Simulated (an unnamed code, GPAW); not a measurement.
## Polarisability and absorbance of two-dimensional Y2ClF (model structure)

A sheet has no bulk dielectric constant, so the results for Y2ClF (model structure) are given per area. The cell was made here by substitution or stacking, whether or not such a phase is known. The cell is first relaxed with the unnamed code.

Program: GPAW 26.7.0. Level of theory: DFT, PBE, plane-wave PAW (GPAW data sets), scalar-relativistic, RPA, optical limit. Results are calculated unless marked as measured.

### 1. The starting structure

The cell holds 4 atoms: 2 Y, 1 Cl and 1 F. Its edges and angles: a = 3.492 Å, b = 3.492 Å, c = 35.245 Å, α = 90.0°, β = 90.0°, γ = 60.0°. The Cl of the upper face replaced by F in a single layer of YCl. Vacuum lies along c. The height across the vacuum is the one that the program set for its solve, not the one typed.

### 2. Relaxation

Spectra hang on bond lengths, so the cell is first brought to its minimum.

This step: DFT, PBE, plane-wave PAW, default files, scalar-relativistic, relaxation (unnamed code).

File input.yaml:

```yaml
crystal:
  lattice:
    - [3.4920805667, 2.9e-09, 0.0]
    - [1.7460402809, 3.0242304843, 0.0]
    - [0.0, 0.0, 22.149085]
  atoms:
    - { symbol: "Y", position: [0.6666666667, 0.6666666667, 0.44198442] }
    - { symbol: "Y", position: [0.3333333333, 0.3333333333, 0.55801558] }
    - { symbol: Cl, position: [0.0, 0.0, 0.37081521] }
    - { symbol: F, position: [0.0, 0.0, 0.62918479] }
  periodic: [true, true, false]
kpoints:
  mp_grid: { grid: [7, 7, 1] }
scf:
  occupations: { method: fermi_dirac, width: 0.05 }
hamiltonian:
  xc: pbe
output:
  forces: true
  stress: true
  write_density: true
  write_potential: true
  elf: true
  volumetric_format: npy
relax:
  f_tol: 0.02
  max_steps: 50
  cell: {}
```

Run with:

```console
dft run input.yaml --threads 1 --pin off --max-ram 4096MiB --backend cpu --events-out ev --progress --plain --runs-dir out
```

Numbers of over 12 decimals in the logs are rounded to 6 here.

Log:

```text
Warning: crystal.periodic: the lattice vector that does not repeat stood 0.000° off the slab's normal, 22.149 Å along it as the deck builds it. The run solves the slab on a vector along the normal, 35.245 Å long, with every atom where it was (on the deck's vector they left 16.43 Å outside them, and the widest stretch free of ions among them is 2.57 Å). A fractional position that the run reports is one of the run's ce [...]
crystal.periodic: the lattice vector that does not repeat stood 0.000° off the slab's normal, 22.149 Å along it as the deck builds it. The run solves the slab on a vector along the normal, 35.245 Å long, with every atom where it was (on the deck's vector they left 16.43 Å outside them, and the widest stretch free of ions among them is 2.57 Å). A fractional position that the run reports is one of the run's cell, which [...]
Engine: dft, aarch64-unknown-linux-gnu
Pseudopotentials: kind: paw
Pseudopotential: Y, paw, valence charge 11, recommended cutoff 420 eV (normal), Y.paw
Pseudopotential: Cl, paw, valence charge 7, recommended cutoff 420 eV (normal), Cl.paw
Pseudopotential: F, paw, valence charge 7, recommended cutoff 420 eV (normal), F.paw
Functional definition: PBE
  parameter kappa = 0.804
  parameter beta = 0.066725
  exchange = pbe_x(kappa = kappa, mu = beta*pi^2/3)
  correlation = pbe_c(beta = beta)
Crystal: 4 atoms, lattice volume = 372.221 Å³
Basis set: ecut = 420 eV, 7239 PW (Γ), exchange–correlation on 48×48×480 points (8 copies of the dense FFT grid, shifted against one another)
Bands: 22, of which v1, the nominal top of the filled ones, is band 18 counted from 1 (17 counted from 0)
Symmetry: 6 space group operations
Space group: P3m1 (ITA 156), of the structure as read, at distance tolerance 7.2e-5 Å
k-points: 8 of 49 (time reversal used)
Non-local potential: Y, projectors of the file, l = 0: 3, l = 1: 2, l = 2: 2, l = 3: 1
Non-local potential: Cl, projectors of the file, l = 0: 2, l = 1: 2, l = 2: 2
Non-local potential: F, projectors of the file, l = 0: 2, l = 1: 2, l = 2: 1
PAW form: soft (Blöchl's): semilocal exchange-correlation on the pseudo side does not see the compensation charge
PAW one-centre angular grid: Y, 590 points (default); XC on 64 Gauss nodes
PAW one-centre angular grid: Cl, 110 points (default); XC on 64 Gauss nodes
PAW one-centre angular grid: F, 110 points (default); XC on 64 Gauss nodes
Initial density: superposition of atomic densities (neutral atoms: chi_scale 0, normalization atom), corrected by the library's trained network
Initial wavefunctions: pseudopotential atomic-orbital guess
Functional: x = pbe(κ = 0.804, μ = 0.219515), c = pbe(β = 0.066725)
SCF iter   1: F=—  HF=-9589.207349 eV  |F-HF|=—  |Δ(HF+E_count)|=         —  Δρ=3.00e-3  dr2=2.14e-1  ethr=1.77e-3  ⟨swp⟩=10.6  Hψ=1281  notcnv=0
preconditioner: auto → LDOS  [metal: Δε(μ)=0.023 eV  Ē_g=5.993 eV  σ=0.050 eV  W_gap=0.11  n_scr=20 (ndim 8)  ℏωp=7.7 eV  f_vac=0.752  D(μ)=6.34/eV (n_scr^D=18)  β→1.0]
SCF iter   2: F=—  HF=-9589.202930 eV  |F-HF|=—  |Δ(HF+E_count)|=   4.42e-3  Δρ=2.87e-3  dr2=1.61e-1  ethr=5.93e-4  ⟨swp⟩=2.8  Hψ=290  notcnv=0
SCF iter   3: F=—  HF=-9589.202526 eV  |F-HF|=—  |Δ(HF+E_count)|=   4.05e-4  Δρ=9.89e-4  dr2=3.10e-2  ethr=4.48e-4  ⟨swp⟩=1.8  Hψ=194  notcnv=0
SCF iter   4: F=—  HF=-9589.202105 eV  |F-HF|=—  |Δ(HF+E_count)|=   4.20e-4  Δρ=4.96e-4  dr2=8.42e-3  ethr=8.62e-5  ⟨swp⟩=1.9  Hψ=225  notcnv=0
SCF iter   5: F=—  HF=-9589.202054 eV  |F-HF|=—  |Δ(HF+E_count)|=   5.13e-5  Δρ=1.89e-4  dr2=1.06e-3  ethr=2.34e-5  ⟨swp⟩=1.6  Hψ=207  notcnv=0
SCF iter   6: F=—  HF=-9589.202095 eV  |F-HF|=—  |Δ(HF+E_count)|=   4.06e-5  Δρ=7.20e-5  dr2=1.01e-4  ethr=2.93e-6  ⟨swp⟩=2.0  Hψ=227  notcnv=0
SCF iter   7: F=—  HF=-9589.202115 eV  |F-HF|=—  |Δ(HF+E_count)|=   2.08e-5  Δρ=3.03e-5  dr2=1.06e-5  ethr=2.82e-7  ⟨swp⟩=2.2  Hψ=253  notcnv=0
SCF iter   8: F=—  HF=-9589.202240 eV  |F-HF|=—  |Δ(HF+E_count)|=   1.25e-4  Δρ=1.56e-5  dr2=9.43e-7  ethr=2.94e-8  ⟨swp⟩=3.0  Hψ=330  notcnv=0
SCF iter   9: F=-9589.202241 eV  HF=-9589.202241 eV  |F-HF|=4.46e-7  |Δ(HF+E_count)|=   7.83e-7  Δρ=5.62e-6  dr2=7.86e-8  ethr=2.78e-10  ⟨swp⟩=13.4  Hψ=1971  notcnv=0
SCF 1 converged in 9 iterations: F = -9589.202241 eV  dr2 = 7.86e-8
  greatest PAW one-centre occupation: 0.993 electrons in one spin orbital (limit 2), on the Y atom at site 1 (counted from 0), in its partial waves of l = 0
relax step   1: F+E_penalty+E_count = -9589.20224131 eV  Δ(F+E_penalty+E_count) = +0.000e0 eV  max|allowed force component| = 3.360e0 eV/Å  Δτ_max = 0.0000 Å  P = +6.902 N/m  Ω = 372.221 Å³  fix = [c, alpha, beta]  reactions: c +0.000 N/m  (9 SCF iters, dr2 threshold 1.00e-7 eV, accepted)
Crystal: 4 atoms, lattice volume = 376.305 Å³
Basis set: ecut = 420 eV, 7335 PW (Γ), exchange–correlation on 48×48×480 points (8 copies of the dense FFT grid, shifted against one another)
Initial density: handed on by an earlier stage of this run
Initial wavefunctions: those handed on with the density
iter 1 solved again at ethr=1.16e-3 eV; its pass at ethr=3.10e-3 eV (dr2=4.18e-1 eV) is discarded
SCF iter   1: F=—  HF=-9590.112128 eV  |F-HF|=—  |Δ(HF+E_count)|=         —  Δρ=5.36e-3  dr2=4.38e-1  ethr=1.16e-3  ⟨swp⟩=2.0  Hψ=1530  notcnv=0
preconditioner: auto → LDOS  [metal: Δε(μ)=0.046 eV  Ē_g=6.334 eV  σ=0.050 eV  W_gap=0.22  n_scr=20 (ndim 8)  ℏωp=7.7 eV  f_vac=0.745  D(μ)=8.21/eV (n_scr^D=22)  β→1.0]
SCF iter   2: F=—  HF=-9589.986978 eV  |F-HF|=—  |Δ(HF+E_count)|=   1.25e-1  Δρ=5.36e-3  dr2=1.30e-1  ethr=1.16e-3  ⟨swp⟩=3.9  Hψ=352  notcnv=0
SCF iter   3: F=—  HF=-9589.984914 eV  |F-HF|=—  |Δ(HF+E_count)|=   2.06e-3  Δρ=2.63e-3  dr2=1.05e-1  ethr=3.60e-4  ⟨swp⟩=2.8  Hψ=399  notcnv=0
SCF iter   4: F=—  HF=-9589.978941 eV  |F-HF|=—  |Δ(HF+E_count)|=   5.97e-3  Δρ=1.79e-3  dr2=5.00e-2  ethr=2.91e-4  ⟨swp⟩=2.4  Hψ=199  notcnv=0
SCF iter   5: F=—  HF=-9589.978701 eV  |F-HF|=—  |Δ(HF+E_count)|=   2.40e-4  Δρ=1.23e-3  dr2=4.69e-2  ethr=1.39e-4  ⟨swp⟩=3.4  Hψ=296  notcnv=0
SCF iter   6: F=—  HF=-9589.978412 eV  |F-HF|=—  |Δ(HF+E_count)|=   2.89e-4  Δρ=5.75e-4  dr2=6.21e-3  ethr=1.30e-4  ⟨swp⟩=1.6  Hψ=248  notcnv=0
SCF iter   7: F=—  HF=-9589.978149 eV  |F-HF|=—  |Δ(HF+E_count)|=   2.63e-4  Δρ=2.19e-4  dr2=1.29e-3  ethr=1.73e-5  ⟨swp⟩=1.9  Hψ=232  notcnv=0
SCF iter   8: F=—  HF=-9589.978238 eV  |F-HF|=—  |Δ(HF+E_count)|=   8.91e-5  Δρ=1.41e-4  dr2=4.86e-5  ethr=3.59e-6  ⟨swp⟩=2.2  Hψ=235  notcnv=0
SCF iter   9: F=—  HF=-9589.978354 eV  |F-HF|=—  |Δ(HF+E_count)|=   1.16e-4  Δρ=6.18e-5  dr2=8.07e-6  ethr=1.35e-7  ⟨swp⟩=3.1  Hψ=378  notcnv=0
[...]
[... from here on, the SCF cycles and remarks between the steps are left out ...]
relax step   4: F+E_penalty+E_count = -9590.17966429 eV  Δ(F+E_penalty+E_count) = -1.312e-1 eV  max|allowed force component| = 6.805e-2 eV/Å  Δτ_max = 0.0952 Å  P = +1.789 N/m  Ω = 392.989 Å³  energy of the carried Pulay correction = -4.268e-3 eV  fix = [c, alpha, beta]  reactions: c +0.000 N/m  (9 SCF iters, dr2 threshold 4.00e-7 eV, accepted)
relax step   5: F+E_penalty+E_count = -9590.20195438 eV  Δ(F+E_penalty+E_count) = -2.229e-2 eV  max|allowed force component| = 1.361e-1 eV/Å  Δτ_max = 0.0417 Å  P = +0.498 N/m  Ω = 403.383 Å³  energy of the carried Pulay correction = -6.319e-3 eV  fix = [c, alpha, beta]  reactions: c +0.000 N/m  (9 SCF iters, dr2 threshold 4.00e-7 eV, accepted)
relax step   6: F+E_penalty+E_count = -9590.20628397 eV  Δ(F+E_penalty+E_count) = -4.330e-3 eV  max|allowed force component| = 4.102e-2 eV/Å  Δτ_max = 0.0226 Å  P = -0.009 N/m  Ω = 409.267 Å³  energy of the carried Pulay correction = -7.456e-3 eV  fix = [c, alpha, beta]  reactions: c -0.000 N/m  (8 SCF iters, dr2 threshold 4.00e-7 eV, accepted)
relax step   7: F+E_penalty+E_count = -9590.20656895 eV  Δ(F+E_penalty+E_count) = -2.850e-4 eV  max|allowed force component| = 9.705e-3 eV/Å  Δτ_max = 0.0136 Å  P = -0.024 N/m  Ω = 410.130 Å³  energy of the carried Pulay correction = -7.621e-3 eV  fix = [c, alpha, beta]  reactions: c -0.000 N/m  (8 SCF iters, dr2 threshold 1.05e-7 eV, accepted)
relax step   8: F+E_penalty+E_count = -9590.22231133 eV  Δ(F+E_penalty+E_count) = -1.574e-2 eV  max|allowed force component| = 8.511e-3 eV/Å  Δτ_max = 0.0000 Å  P = +0.264 N/m  Ω = 410.130 Å³  fix = [c, alpha, beta]  reactions: c +0.000 N/m  stress off target by 2.64e-1 N/m on what of the cell is left free  SCF on the basis re-selected at this cell (its energy is not comparable with the rows above)  (11 SCF iters)
relax step   9: F+E_penalty+E_count = -9590.22257210 eV  Δ(F+E_penalty+E_count) = -2.608e-4 eV  max|allowed force component| = 4.215e-3 eV/Å  Δτ_max = 0.0110 Å  P = +0.058 N/m  Ω = 412.590 Å³  energy of the carried Pulay correction = -4.592e-4 eV  fix = [c, alpha, beta]  reactions: c +0.000 N/m  (8 SCF iters, dr2 threshold 7.06e-8 eV, accepted)
relax step  10: F+E_penalty+E_count = -9590.22250778 eV  Δ(F+E_penalty+E_count) = +6.432e-5 eV  max|allowed force component| = 8.171e-4 eV/Å  Δτ_max = 0.0007 Å  P = +0.003 N/m  Ω = 413.042 Å³  energy of the carried Pulay correction = -5.462e-4 eV  fix = [c, alpha, beta]  reactions: c +0.000 N/m  (7 SCF iters, dr2 threshold 3.35e-9 eV, accepted)
iter 1 solved again at ethr=2.40e-7 eV; its pass at ethr=3.10e-3 eV (dr2=8.63e-5 eV) is discarded
SCF iter   1: F=—  HF=-9590.222826 eV  |F-HF|=—  |Δ(HF+E_count)|=         —  Δρ=1.79e-5  dr2=1.80e-7  ethr=2.40e-7  ⟨swp⟩=5.6  Hψ=1898  notcnv=0
SCF iter   2: F=—  HF=-9590.223022 eV  |F-HF|=—  |Δ(HF+E_count)|=   1.97e-4  Δρ=8.14e-6  dr2=1.36e-7  ethr=5.01e-10  ⟨swp⟩=4.2  Hψ=534  notcnv=0
SCF iter   3: F=—  HF=-9590.223021 eV  |F-HF|=—  |Δ(HF+E_count)|=   9.87e-7  Δρ=8.60e-7  dr2=1.73e-9  ethr=3.79e-10  ⟨swp⟩=2.1  Hψ=275  notcnv=0
SCF iter   4: F=—  HF=-9590.223022 eV  |F-HF|=—  |Δ(HF+E_count)|=   1.00e-6  Δρ=3.58e-7  dr2=9.74e-10  ethr=4.81e-12  ⟨swp⟩=3.6  Hψ=386  notcnv=0
SCF iter   5: F=—  HF=-9590.223022 eV  |F-HF|=—  |Δ(HF+E_count)|=   1.92e-8  Δρ=2.24e-7  dr2=4.58e-10  ethr=2.71e-12  ⟨swp⟩=2.2  Hψ=265  notcnv=0
SCF iter   6: F=—  HF=-9590.223022 eV  |F-HF|=—  |Δ(HF+E_count)|=   4.66e-9  Δρ=1.21e-7  dr2=2.41e-10  ethr=1.27e-12  ⟨swp⟩=2.0  Hψ=207  notcnv=0
SCF iter   7: F=—  HF=-9590.223022 eV  |F-HF|=—  |Δ(HF+E_count)|=  7.19e-10  Δρ=5.65e-8  dr2=1.04e-10  ethr=1.00e-12  ⟨swp⟩=1.5  Hψ=189  notcnv=0
SCF iter   8: F=-9590.223022 eV  HF=-9590.223022 eV  |F-HF|=3.82e-11  |Δ(HF+E_count)|=  1.80e-10  Δρ=1.83e-8  dr2=9.58e-12  ethr=1.00e-12  ⟨swp⟩=10.6  Hψ=1270  notcnv=0
SCF 11 converged in 8 iterations: F = -9590.223022 eV  dr2 = 9.58e-12
relax step  11: F+E_penalty+E_count = -9590.22302221 eV  Δ(F+E_penalty+E_count) = -5.144e-4 eV  max|allowed force component| = 7.741e-4 eV/Å  Δτ_max = 0.0000 Å  P = +0.007 N/m  Ω = 413.042 Å³  fix = [c, alpha, beta]  reactions: c +0.000 N/m  stress off target by 7.00e-3 N/m on what of the cell is left free  SCF on the basis re-selected at this cell (its energy is not comparable with the rows above)  (8 SCF iters)
basis re-selected at this cell: Δ(F+E_penalty+E_count) = -5.144e-4 eV, ΔP = +0.004 N/m vs the last step (what re-selecting the basis moved, of the pressure what is left beyond the Pulay correction that the steps carried, after the strain that the cell walked since its last selection, with what the two solves' SCF thresholds leave and, on support functions, any second-order correction that the steps lacked; it is no m [...]
WARN: The input density's exchange-correlation potential varies sharply where the density is thin. Do not read a vacuum level from v_tot or v_xc, or from such a field of the output density. On a cell that repeats whose density bears no net charge and no dipole along the vacuum's axis use v_es (v_loc + v_h of the components); under efield.dipole_correction with no amplitude use v_es + v_field, which holds any external [...]
SCF converged after 8 iterations
Free energy (F): -9590.223022 eV
Harris-Foulkes:  -9590.223022 eV  (|F-HF|=3.82e-11)
Internal energy: -9590.148677 eV  (E = F + TS)
E sigma→0 (E₀):  -9590.185850 eV
Entropy (-TS):   -0.074345 eV (-18.586 meV/atom)
Fermi energy:    -3.872594 eV
--- Per-component energies (eV) ---
  E_band       = -743.102714
  E_kinetic    = 976.749004
  E_local      = -65271.344773  (includes V_loc(G=0)·N_el)
  E_nonlocal   = 201.062933
  E_hartree    = 32070.909007
  E_xc         = -533.675257
  E_vxc        = -622.448279  (∫ρ·V_xc dr)
  E_paw        = -6510.168399  (= ΣΔE_a)
  E_vpaw       = -168.941902  (= ΣTr[D̂ρ^β])
  E_aug_tail   = 0.002155  (compensation charges beyond the density's cutoff)
  E_ewald      = 29476.316653
  E_smearing   = -0.074345  (= −TS)
  E_closure    = 0.000000  (closes the sum)
  Σ components = -9590.223022   (vs F -9590.223022, Δ=0.00e0)
--- Forces (eV/Å), atoms counted from 1 ---
  atom   1  Y      0.00000000    -0.00000000    -0.00064110
  atom   2  Y     -0.00000000     0.00000000     0.00077439
  atom   3  Cl     0.00000000    -0.00000000     0.00028818
  atom   4  F     -0.00000000     0.00000000    -0.00042023
  max |Σ_I F_I| component: 1.25e-6 eV/Å
--- 2D stress c σ (N/m, compression-positive) ---
        0.007003       0.000000      -0.000000
        0.000000       0.007003       0.000000
       -0.000000       0.000000       0.000000
  P = ½ c Tr σ = 0.0070 N/m
--- Band table (eV; the first three rows and the last of 8) ---
  k-point 0: bands = [... 14 lower, -7.8326, -7.8326, -6.1794, -4.2206, -2.0911, -2.0069, -2.0069, -1.9472]
  k-point 1: bands = [... 14 lower, -8.2696, -7.8980, -5.8855, -4.0383, -2.6630, -2.0465, -1.8762, -1.8635]
  k-point 2: bands = [... 14 lower, -8.8244, -8.0460, -5.3011, -3.8846, -3.4790, -2.2612, -1.5516, -1.4682]
  k-point 7: bands = [... 14 lower, -8.7792, -8.5928, -4.3406, -3.9620, -3.8949, -1.9190, -1.6651, -1.0210]
  the weakly bound empty levels are not read free of the cell's end (no_gap_told)
--- Relaxed structure (9 steps of the walk, 9 accepted, 2 SCFs on fresh bases) ---
  F+E_penalty+E_count = -9590.22302221 eV   max|allowed force component| = 7.741e-4 eV/Å   (the final SCF, on the basis selected at the relaxed cell)
  cell:  # Å, volume = 413.0415 Å³
    - [3.678586, 3.0174963076957998e-9, 0]
    - [1.839293, 3.185749, 0]
    - [0, 0, 35.245300]
  atoms:
    - { symbol: Y, position: [0.666667, 0.666667, 0.278244] }
    - { symbol: Y, position: [0.333333, 0.333333, 0.359346] }
    - { symbol: Cl, position: [-1.8764521060805105e-18, 0, 0.228006] }
    - { symbol: F, position: [-1.546178419167434e-18, 0, 0.391257] }
```

Wall time 82 s (1 thread of Arm Neoverse V2, shared host); peak memory 0.5 GiB.

With the open boundary the program solves in a cell lengthened to 35.2 Å along the normal; volumes below are of that cell.

Relaxation path:

| step | energy less that of the first step (eV) | largest force component (eV/Å) | volume (Å³) |
| --- | --- | --- | --- |
| 1 | 0.0000 | 3.3599 | 372.22 |
| 2 | -0.7761 | 1.0802 | 376.30 |
| 3 | -0.8462 | 1.2269 | 380.19 |
| 4 | -0.9774 | 0.0680 | 392.99 |
| 5 | -0.9997 | 0.1361 | 403.38 |
| 6 | -1.0040 | 0.0410 | 409.27 |
| 7 | -1.0043 | 0.0097 | 410.13 |
| 8* | -1.0201 | 0.0085 | 410.13 |
| 9 | -1.0203 | 0.0042 | 412.59 |
| 10 | -1.0203 | 0.0008 | 413.04 |
| 11* | -1.0208 | 0.0008 | 413.04 |

Relaxation steps marked * repeat the geometry before them on a plane-wave basis chosen anew for their cell, so energy and pressure can jump there.

The run keeps the 6 symmetry operations that it works with, so distortions that break them were not tested.

| cell as run | before | after | change |
| --- | --- | --- | --- |
| a (Å) | 3.492 | 3.679 | +5.3 % |
| b (Å) | 3.492 | 3.679 | +5.3 % |

The atoms that moved most (Å, along periodic axes as changes of fractional coordinates times the final cell, across vacuum about the mean position):

| atom | dx | dy | dz | length |
| --- | --- | --- | --- | --- |
| Y2 | 0.000 | 0.000 | 0.306 | 0.306 |
| Cl3 | 0.000 | 0.000 | -0.177 | 0.177 |
| F4 | 0.000 | 0.000 | -0.146 | 0.146 |
| Y1 | 0.000 | 0.000 | 0.017 | 0.017 |

The relaxed structure:

```cif
data_structure
_symmetry_space_group_name_H-M 'P 1'
_symmetry_Int_Tables_number 1
_cell_length_a 3.6786
_cell_length_b 3.6786
_cell_length_c 35.2453
_cell_angle_alpha 90.000
_cell_angle_beta 90.000
_cell_angle_gamma 60.000
_cell_volume 413.04
loop_
_atom_site_label
_atom_site_type_symbol
_atom_site_fract_x
_atom_site_fract_y
_atom_site_fract_z
_atom_site_occupancy
Y1 Y 0.66667 0.66667 0.27824 1
Y2 Y 0.33333 0.33333 0.35935 1
Cl3 Cl 0.00000 0.00000 0.22801 1
F4 F 0.00000 0.00000 0.39126 1
```

The relaxation ends with a largest force component of 7.7e-4 eV/Å.

[end of part 1 of 2]

[Machine, clock and banner lines and Python warnings are left out of the logs.]

[Logs are printed without paths, hosts, clocks, repeated set-up lines and the standing remarks that a program may print on its own settings, such as how far it seeks lower states.]

[Hosts, paths, dates, database ids (printed as entryN), source tags and the programs' standing remarks are cut or masked in the printed files.]
